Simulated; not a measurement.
# BN (F-43m) under biaxial strain in the (001) plane

Aim: how do the optical modes of BN (F-43m) shift and split under this strain?

Program: an electronic-structure code. Level of theory: DFT PBE, scalar-relativistic, plane waves, PAW; PAW set soft_1. Results are calculated unless marked as measured.

Report form: the programs' logs are mostly left out.

## Step 1: The starting structure

The structure is cubic, space group F-43m (No. 216). The conventional cell has a = 3.626 Å, b = 3.626 Å, c = 3.626 Å, α = 90.00°, β = 90.00°, γ = 90.00°. Nearest to B lie 4 N at 1.57 Å. Nearest to N lie 4 B at 1.57 Å. Farther neighbours and most contacts between anions are not listed.

As a file:

```cif
data_structure
_symmetry_space_group_name_H-M 'P 1'
_symmetry_Int_Tables_number 1
_cell_length_a 2.5640
_cell_length_b 2.5640
_cell_length_c 2.5640
_cell_angle_alpha 60.000
_cell_angle_beta 60.000
_cell_angle_gamma 60.000
_cell_volume 11.92
loop_
_atom_site_label
_atom_site_type_symbol
_atom_site_fract_x
_atom_site_fract_y
_atom_site_fract_z
_atom_site_occupancy
B1 B 0.00000 0.00000 0.00000 1
N2 N 0.25000 0.25000 0.25000 1
```

## Step 2: Relaxation

Harmonic phonons are second derivatives at a point where the forces vanish, and they are wanted at zero stress, so atoms and cell are relaxed first.

The input, input.yaml:

```yaml
crystal:
  lattice:
    - [0.0, 1.813001, 1.813001]
    - [1.813001, 0.0, 1.813001]
    - [1.813001, 1.813001, 0.0]
  atoms:
    - { symbol: B, position: [0.0, 0.0, 0.0] }
    - { symbol: "N", position: [0.25, 0.25, 0.25] }
kpoints:
  mp_grid: { grid: [12, 12, 12] }
hamiltonian:
  xc: pbe
  pseudopotentials: { kind: paw, paw: { folder: soft_1 } }
scf:
  occupations: { method: gaussian, width: 0.02 }
output:
  forces: true
  stress: true
  eigenvalues: true
  write_density: true
  write_potential: true
  elf: true
  volumetric_format: npy
relax:
  adjacent_minimum: "off"
  f_tol: 0.005
  max_steps: 80
  cell: { stress_tol: 0.05 }
```

Launch:

```console
$ dft run input.yaml --threads 4 --pin off --max-ram 10240MiB --backend cpu --events-out ev --progress --plain --runs-dir out
```

Wall time 5.7 s (4 threads of Intel Xeon at 2.50GHz (Skylake/Cascade Lake), shared host); peak memory 0.31 GiB.

Little changed from the start: no atom moved by 0.005 Å and no cell edge by 0.1 %.

Numbers from this step:

```
pressure          : -0.008919 GPa
gap on the k-mesh : 4.458 eV
volume per atom   : 5.950 Å³
```

ELF in the ac plane of a cell with a along [110], b along [-110] and c along [001] of the cube at fractional y = 0.000, with atoms of B and N within 0.2 Å of it. It is the smooth field of the valence electrons, not physical close to the nuclei.

Values, 9 rows by 14 columns, each cell a mean:
```
0.19 0.70 0.85 0.74 0.80 0.83 0.39 0.19 0.70 0.85 0.74 0.80 0.83 0.39
0.44 0.81 0.77 0.37 0.59 0.86 0.62 0.44 0.81 0.77 0.37 0.59 0.86 0.62
0.24 0.60 0.64 0.31 0.50 0.69 0.39 0.24 0.60 0.64 0.31 0.50 0.69 0.39
0.07 0.32 0.63 0.72 0.70 0.48 0.14 0.07 0.32 0.63 0.72 0.70 0.48 0.14
0.03 0.09 0.29 0.48 0.39 0.16 0.04 0.03 0.09 0.29 0.48 0.39 0.16 0.04
0.09 0.07 0.07 0.10 0.08 0.06 0.08 0.09 0.07 0.07 0.10 0.08 0.06 0.08
0.28 0.19 0.08 0.03 0.05 0.13 0.25 0.28 0.19 0.08 0.03 0.05 0.13 0.25
0.31 0.27 0.17 0.09 0.13 0.23 0.30 0.31 0.27 0.17 0.09 0.13 0.23 0.30
0.06 0.29 0.49 0.44 0.47 0.42 0.12 0.06 0.29 0.49 0.44 0.47 0.42 0.12
```
Columns run along a (5.1 Å), rows up along c (3.6 Å), edges of the conventional cell, whose origin can differ from the input's. Atoms in or near the plane, at fractional coordinates: B at (0.50, 0.00), B at (0.00, 0.00), N at (0.75, 0.75), N at (0.25, 0.75).

Electrostatic potential energy in the ac plane of a cell with a along [110], b along [-110] and c along [001] of the cube at fractional y = 0.000, with atoms of B and N within 0.2 Å of it. With pseudopotentials it is smooth inside the atoms' cores, unlike the true potential.

Values in eV, 9 rows by 14 columns, each cell a mean:
```
-28 -14  -2  -9  -5  -5 -25 -28 -14  -2  -9  -5  -5 -25
 -4   0 -21 -37 -31  -6  -1  -4   0 -21 -37 -31  -6  -1
 11   6 -21 -38 -32  -4  11  11   6 -21 -38 -32  -4  11
 14  12   1 -12  -6   9  13  14  12   1 -12  -6   9  13
 14  14  12  11  11  13  14  14  14  12  11  11  13  14
 13  13  13  13  13  13  13  13  13  13  13  13  13  13
  9  10  12  13  13  11   9   9  10  12  13  13  11   9
-16  -3   9  12  11   4 -12 -16  -3   9  12  11   4 -12
-30 -20   5  11   9  -7 -29 -30 -20   5  11   9  -7 -29
```
Columns run along a (5.1 Å; values clipped at the 3rd and 97th percentile), rows up along c (3.6 Å), edges of the conventional cell, whose origin can differ from the input's. Atoms in or near the plane, at fractional coordinates: B at (0.50, 0.00), B at (0.00, 0.00), N at (0.75, 0.75), N at (0.25, 0.75).

Valence density in the ac plane of a cell with a along [110], b along [-110] and c along [001] of the cube at fractional y = 0.000, with atoms of B and N within 0.2 Å of it. It is the smooth field of the valence electrons, not physical close to the nuclei.

Ten even steps from '0' (0.1 e/Å³) to '9' (3.4 e/Å³), each cell a mean:
```
12344321234432
13799421379942
02698300269830
00253100025310
00010000001000
00000000000000
00000000000000
11000011100001
11101111110111
```
Columns run along a (5.1 Å), rows up along c (3.6 Å), edges of the conventional cell, whose origin can differ from the input's. Atoms in or near the plane, at fractional coordinates: B at (0.50, 0.00), B at (0.00, 0.00), N at (0.75, 0.75), N at (0.25, 0.75).

In this step the volume went from 5.96 to 5.95 Å³/atom.

## Step 3: Tight relaxation

Phonons need small forces and stress, so the relaxation is finished with tight tolerances on 12×12×12 k points.

input.yaml, the sections that differ from step 2:

```yaml
crystal:
  lattice:
    - [0.0, 1.8120428303, 1.8120428303]
    - [1.8120428303, 0.0, 1.8120428303]
    - [1.8120428303, 1.8120428303, 0.0]
  atoms:
    - { symbol: B, position: [0.0, 0.0, 0.0] }
    - { symbol: "N", position: [0.25, 0.25, 0.25] }
scf:
  occupations: { method: fixed }
output:
  forces: true
  stress: true
  eigenvalues: true
relax:
  adjacent_minimum: "off"
  f_tol: 0.001
  max_steps: 60
  cell: { stress_tol: 0.01 }
# kpoints, hamiltonian: as in step 2
```

Wall time 2.9 s (4 threads); peak memory 0.3 GiB.

Little changed from the start: no atom moved by 0.005 Å and no cell edge by 0.1 %.

Numbers from this step:

- pressure: -0.008916 GPa

The forces vanish by symmetry and the pressure is -0.009 GPa, within the tolerances set. The cell now holds 5.95 Å³/atom.

## Step 4: Zone-centre response at rest

The modes at rest are the reference of the series, and the response to a field gives the dielectric tensor and the Born charges.

Changes to input.yaml since step 3:

```diff
@@ -16,9 +16,6 @@
 output:
-  forces: true
-  stress: true
   eigenvalues: true
-relax:
-  adjacent_minimum: "off"
-  f_tol: 0.001
-  max_steps: 60
-  cell: { stress_tol: 0.01 }
+phonons:
+  method: dfpt
+  dielectric: true
+  rigid_motions: translations
```

Elapsed: 12 s, on 4 threads; peak memory 0.4 GiB; 29 s of CPU time.

Numbers from this step:

| Property | Result |
| --- | --- |
| sum-rule residual before enforcement | 4.71e-5 eV/Å² |
| miss of the charge sum rule | 6.60e-8 e |
| point group | -43m |
| highest optical mode at the zone centre (no LO-TO term) | 1025 cm⁻¹ |
| lowest optical zone-centre mode | 1025 cm⁻¹ |
| mean high-frequency dielectric constant | 4.615 |
| largest Born charge (third of the trace) | 1.914 e |
| mean static dielectric constant | 6.976 |
| top of the zone-centre spectrum with the field | 1261 cm⁻¹ |

Without the LO-TO term. Patterns of degenerate modes are one choice out of their space. Modes at Γ, with each element's share of the kinetic energy:

```tsv
mode	frequency (cm⁻¹)	symmetry	B %	N %
1	0.0	acoustic	44	56
2	0.0	acoustic	44	56
3	0.0	acoustic	44	56
4	1025.3	T2	56	44
5	1025.3	T2	56	44
6	1025.3	T2	56	44
```

Displacements in mode 5 (1025.3 cm⁻¹), the largest set to 1:
```
B1   1.00  0.17  0.00
N2  -0.77 -0.13  0.00
```

Optical modes at the zone centre, without and with the macroscopic field of the longitudinal modes; each column is sorted by frequency, so a row need not hold one and the same mode. Modes with and without the field, by row:

```tsv
rank among optical modes	no field (cm⁻¹)	q along (1, 0, 0) (cm⁻¹)
1	1025	1025
2	1025	1025
3	1025	1261
```

Born charge (rows field, columns displacement) (e), principal values of the symmetric part by kind of site:

```tsv
atom	atoms with these values	low	middle	high	mean
B1	1	1.91	1.91	1.91	1.91
N2	1	-1.91	-1.91	-1.91	-1.91
```

In full for N2:

```
-1.91  0.00  0.00
 0.00 -1.91  0.00
 0.00  0.00 -1.91
```

High-frequency dielectric tensor:

```
4.62 0.00 0.00
0.00 4.62 0.00
0.00 0.00 4.62
```

Static dielectric tensor (ions relaxed, fixed cell):

```
6.98 0.00 0.00
0.00 6.98 0.00
0.00 0.00 6.98
```

Transverse modes. Infrared lines, with heights relative to the strongest:

```tsv
position (cm⁻¹)	label	relative intensity
1025	T2	100
```

Before it was imposed, the acoustic sum rule was missed by 4.7e-5 eV/Å² and the charge sum rule by 6.6e-8 e. Small misses are needed for a sound result but don't prove that mesh and cutoff are converged. The lowest optical mode is real, 1025 cm⁻¹.

## Step 5: Relaxation of a member: biaxial strain of +4 % in the (001) plane

The cell takes a biaxial strain of +4 % in the (001) plane. The strained lengths are held, while the rest of the cell and the atoms relax.

input.yaml, the sections that differ from step 4:

```yaml
crystal:
  lattice:
    - [0.0, 1.8845245435, 1.7883842943]
    - [1.8845245435, 0.0, 1.7883842943]
    - [1.8845245435, 1.8845245435, 0.0]
  atoms:
    - { symbol: B, position: [0.0, 0.0, 0.0] }
    - { symbol: "N", position: [0.25, 0.25, 0.25] }
  conventional_axes: [[-1, 1, 1], [1, -1, 1], [1, 1, -1]]
output:
  forces: true
  stress: true
  eigenvalues: true
relax:
  adjacent_minimum: "off"
  f_tol: 0.001
  max_steps: 60
  cell: { stress_tol: 0.01, fix: [a, b, gamma] }
# kpoints, hamiltonian, scf: as in step 4
# phonons: removed
```

The job ended after 9.7 s (4 threads; peak memory 0.33 GiB).

Relaxation path:

```tsv
step	energy less that of the first step (eV)	largest force component (eV/Å)	pressure (GPa)	volume (Å³)
1	0.0000	0.0000	-21.47	12.70
2	-0.0007	0.0000	-20.38	12.66
3	-0.0007	0.0000	-20.17	12.65
4*	-0.0005	0.0000	-20.20	12.65
5	-0.0005	0.0000	-20.17	12.65
6*	-0.0005	0.0000	-20.17	12.65
```

Relaxation steps marked * repeat the geometry before them on a plane-wave basis chosen anew for their cell, so energy and pressure can jump there.

The run keeps the 8 symmetry operations that it works with, so distortions that break them were not tested.

```tsv
conventional cell, symmetrised	before	after	change
a (Å)	2.665	2.665	-0.0 %
b (Å)	2.665	2.665	-0.0 %
c (Å)	3.577	3.561	-0.4 %
volume (Å³/atom)	6.35	6.32	-0.4 %
```

Final coordinates:

```xyz
2
Lattice="0.0000 1.8845 1.7804 1.8845 0.0000 1.7804 1.8845 1.8845 0.0000" Properties=species:S:1:pos:R:3 pbc="T T T"
B     0.0000    0.0000    0.0000
N     0.9423    0.9423    0.8902
```

Numbers from this step:

- pressure: -20.17 GPa
- gap on the k-mesh: 3.490 eV
- volume per atom: 6.323 Å³

The forces vanish by symmetry.

The cell shrank by 0.4 % in volume.

## Step 6: Modes of this member: biaxial strain of +4 % in the (001) plane

The zone-centre modes follow for biaxial strain of +4 % in the (001) plane, with the response to a field.

input.yaml, the sections that differ from step 5:

```yaml
crystal:
  lattice:
    - [0.0, 1.8845245435, 1.7803647908]
    - [1.8845245435, 0.0, 1.7803647908]
    - [1.8845245435, 1.8845245435, 0.0]
  atoms:
    - { symbol: B, position: [0.0, 0.0, 0.0] }
    - { symbol: "N", position: [0.25, 0.25, 0.25] }
output:
  eigenvalues: true
phonons:
  method: dfpt
  dielectric: true
  rigid_motions: translations
# kpoints, hamiltonian, scf: as in step 5
# relax: removed
```

Elapsed: 33 s, on 4 threads; peak memory 0.61 GiB.

This step gave:

* sum-rule residual before enforcement: 3.17e-5 eV/Å²
* miss of the charge sum rule: 6.42e-6 e
* point group: -42m
* highest optical mode at the zone centre (no LO-TO term): 972.9 cm⁻¹
* lowest optical zone-centre mode: 930.0 cm⁻¹
* mean high-frequency dielectric constant: 4.705
* largest Born charge (third of the trace): 1.953 e
* mean static dielectric constant: 7.448
* top of the zone-centre spectrum with the field: 1194 cm⁻¹

Without the LO-TO term. Patterns of degenerate modes are one choice out of their space. Modes at Γ, with each element's share of the kinetic energy:

```tsv
mode	frequency (cm⁻¹)	symmetry	B %	N %
1	0.0	acoustic	44	56
2	0.0	acoustic	44	56
3	0.0	acoustic	44	56
4	930.0	E	56	44
5	930.0	E	56	44
6	972.9	B2	56	44
```

Transverse modes. Lines of the infrared spectrum (strongest = 100):

```tsv
position (cm⁻¹)	label	relative intensity
930	E	100
973	B2	42
```

Without the LO-TO term the lowest optical mode is real, 930 cm⁻¹, and the highest lies at 972.9 cm⁻¹.

## Step 7: A member of the series: biaxial strain of -4 % in the (001) plane

The cell takes a biaxial strain of -4 % in the (001) plane. The strained lengths are held, while the rest of the cell and the atoms relax.

input.yaml, the sections that differ from step 6:

```yaml
crystal:
  lattice:
    - [0.0, 1.7395611171, 1.8351625836]
    - [1.7395611171, 0.0, 1.8351625836]
    - [1.7395611171, 1.7395611171, 0.0]
  atoms:
    - { symbol: B, position: [0.0, 0.0, 0.0] }
    - { symbol: "N", position: [0.25, 0.25, 0.25] }
  conventional_axes: [[-1, 1, 1], [1, -1, 1], [1, 1, -1]]
output:
  forces: true
  stress: true
  eigenvalues: true
relax:
  adjacent_minimum: "off"
  f_tol: 0.001
  max_steps: 60
  cell: { stress_tol: 0.01, fix: [a, b, gamma] }
# kpoints, hamiltonian, scf: as in step 6
# phonons: removed
```

It took 11 s on 4 threads; peak memory 0.33 GiB.

Step by step:

```tsv
step	energy less that of the first step (eV)	largest force component (eV/Å)	pressure (GPa)	volume (Å³)
1	0.0000	0.0000	28.98	11.11
2	-0.0004	0.0000	27.55	11.14
3	-0.0004	0.0000	27.03	11.15
4	-0.0004	0.0000	27.02	11.15
5*	-0.0006	0.0000	27.06	11.15
6	-0.0006	0.0000	27.03	11.15
7*	-0.0006	0.0000	27.03	11.15
```

Relaxation steps marked * repeat the geometry before them on a plane-wave basis chosen anew for their cell, so energy and pressure can jump there.

The run keeps the 8 symmetry operations that it works with, so distortions that break them were not tested.

```tsv
conventional cell, symmetrised	before	after	change
a (Å)	2.460	2.460	+0.0 %
b (Å)	2.460	2.460	+0.0 %
c (Å)	3.670	3.686	+0.4 %
volume (Å³/atom)	5.55	5.58	+0.4 %
```

The relaxed structure:

```cif
data_structure
_symmetry_space_group_name_H-M 'P 1'
_symmetry_Int_Tables_number 1
_cell_length_a 2.5341
_cell_length_b 2.5341
_cell_length_c 2.4601
_cell_angle_alpha 60.962
_cell_angle_beta 60.962
_cell_angle_gamma 58.077
_cell_volume 11.15
loop_
_atom_site_label
_atom_site_type_symbol
_atom_site_fract_x
_atom_site_fract_y
_atom_site_fract_z
_atom_site_occupancy
B1 B 0.00000 0.00000 0.00000 1
N2 N 0.25000 0.25000 0.25000 1
```

This step gave:

```
pressure          : 27.03 GPa
gap on the k-mesh : 3.977 eV
volume per atom   : 5.576 Å³
```

The forces vanish by symmetry.

The cell grew by 0.4 % in volume.

## Step 8: Zone-centre modes of the member: biaxial strain of -4 % in the (001) plane

The zone-centre modes follow for biaxial strain of -4 % in the (001) plane, with the response to a field.

input.yaml, the sections that differ from step 7:

```yaml
crystal:
  lattice:
    - [0.0, 1.7395611171, 1.8427615618]
    - [1.7395611171, 0.0, 1.8427615618]
    - [1.7395611171, 1.7395611171, 0.0]
  atoms:
    - { symbol: B, position: [0.0, 0.0, 0.0] }
    - { symbol: "N", position: [0.25, 0.25, 0.25] }
output:
  eigenvalues: true
phonons:
  method: dfpt
  dielectric: true
  rigid_motions: translations
# kpoints, hamiltonian, scf: as in step 7
# relax: removed
```

Wall time 31 s (4 threads); peak memory 0.58 GiB; 1.7 min of CPU time.

This step gave:

```yaml
sum_rule_residual_before_enforcement: 4.48e-5 eV/Å²
miss_of_the_charge_sum_rule: 3.22e-6 e
highest_optical_mode_at_the_zone_centre_no_lo_to_term: 1114 cm⁻¹
lowest_optical_zone_centre_mode: 1084 cm⁻¹
mean_high_frequency_dielectric_constant: 4.572
largest_born_charge_third_of_the_trace: 1.893 e
mean_static_dielectric_constant: 6.708
top_of_the_zone_centre_spectrum_with_the_field: 1337 cm⁻¹
```

Without the LO-TO term. Patterns of degenerate modes are one choice out of their space. The modes at Γ (shares of kinetic energy by element, %):

```tsv
mode	frequency (cm⁻¹)	symmetry	B %	N %
1	0.0	acoustic	44	56
2	0.0	acoustic	44	56
3	0.0	acoustic	44	56
4	1084.1	B2	56	44
5	1113.5	E	56	44
6	1113.5	E	56	44
```

Transverse modes. Infrared lines, with heights relative to the strongest:

```tsv
position (cm⁻¹)	label	relative intensity
1084	B2	59
1114	E	100
```

Without the LO-TO term the lowest optical mode is real, 1084 cm⁻¹, and the highest lies at 1113.5 cm⁻¹.

## Step 9: The series together

The members are set side by side, also those not shown above.

Stress is positive in compression; energies are extrapolated to zero smearing, and E0 is that at rest; the axis is the normal of the plane; the edges not held and the atoms are relaxed in each cell. State of the crystal along the series:

```tsv
strain (%)	in-plane stress (GPa)	free strain along [001] (%)	E - E0 (meV/atom)	gap on mesh (eV)	ε∞ along the axis	ε∞ across the axis, mean	ε0 along the axis	ε0 across the axis, mean	largest Born charge in size, a third of the trace (e)	top mode with the field, highest of q along x, y and z (cm⁻¹)
-4	40.55	1.695	56.37	3.977	4.758	4.478	7.218	6.453	1.893	1337
-3	29.28	1.276	31.02	4.104	4.717	4.509	7.149	6.565	1.897	1318
-2	18.8	0.8531	13.47	4.227	4.68	4.542	7.086	6.688	1.901	1299
-1	9.059	0.4272	3.271	4.345	4.646	4.577	7.028	6.825	1.907	1280
0	-0.008916	0	0	4.458	4.615	4.615	6.976	6.976	1.914	1261
1	-8.421	-0.4322	3.132	4.192	4.588	4.656	6.93	7.144	1.922	1243
2	-16.25	-0.8671	12.41	3.943	4.564	4.699	6.888	7.329	1.931	1226
3	-23.51	-1.306	27.42	3.709	4.543	4.745	6.852	7.534	1.941	1210
4	-30.26	-1.748	47.8	3.49	4.526	4.794	6.822	7.761	1.953	1194
```

Without the LO-TO term; optical modes are counted from below at rest and tracked from member to member by their patterns, and modes that stay within 0.3 cm⁻¹ of each other stand once; labels, where given, are those at rest; the edges not held and the atoms are relaxed in each cell. Optical modes along the series:

```tsv
strain (%)	optical mode 1 T2, doublet (cm⁻¹)	optical mode 2 T2, singlet (cm⁻¹)
-4	1114	1084
-3	1092	1069
-2	1070	1054
-1	1048	1039
0	1025	1025
1	1002	1012
2	978.5	998.3
3	954.5	985.4
4	930	972.9
```

Value and slope at zero strain of a cubic (a lower polynomial where under five rows exist) through the rows within 2 % of rest. Slopes at rest:

```tsv
mode	frequency (cm⁻¹)	shift per percent of strain (cm⁻¹)	shift per GPa of compressive stress (cm⁻¹)
optical mode 1 T2, doublet	1025	-22.96	2.63
optical mode 2 T2, singlet	1025	-13.91	1.59
```

## Step 10: Outcome

```json
{
  "members": "9",
  "highest optical mode at the zone centre (no LO-TO term), at rest": "1025 cm⁻¹",
  "biaxial modulus in the (001) plane": "873 GPa",
  "optical mode 1 T2, doublet, shift per percent": "-22.96 cm⁻¹",
  "optical mode 2 T2, singlet, shift per percent": "-13.91 cm⁻¹"
}
```

The stress changes by 8.73 GPa for each percent, a biaxial modulus of 873 GPa in the (001) plane. For each percent the free edge responds with -0.43 %. The strain lowers the symmetry: the level at 1025.3 cm⁻¹ splits, into 1113.5 and 1084.1 cm⁻¹ at -4 %. The fastest shift in the table of slopes is -23.0 cm⁻¹ for each percent (optical mode 1 T2, doublet), or 2.6 cm⁻¹ for each GPa of compressive stress. For small strain, the measured shift of a line that Raman or infrared light can see, divided by its slope, estimates the stress, if the state of stress is of this kind. For infrared-active modes these slopes hold for the transverse lines; longitudinal ones carry the field and shift otherwise. These are harmonic frequencies at zero temperature: anharmonic shifts, linewidths and thermal expansion are left out. Only the zone centre was solved, so an instability at another wavevector cannot show here.

[Logs are printed without paths, hosts, clocks, repeated set-up lines and the standing remarks that a program may print on its own settings, such as how far it seeks lower states.]

[Hosts, paths, dates, database ids (printed as entryN), source tags and the programs' standing remarks are cut or masked in the printed files.]
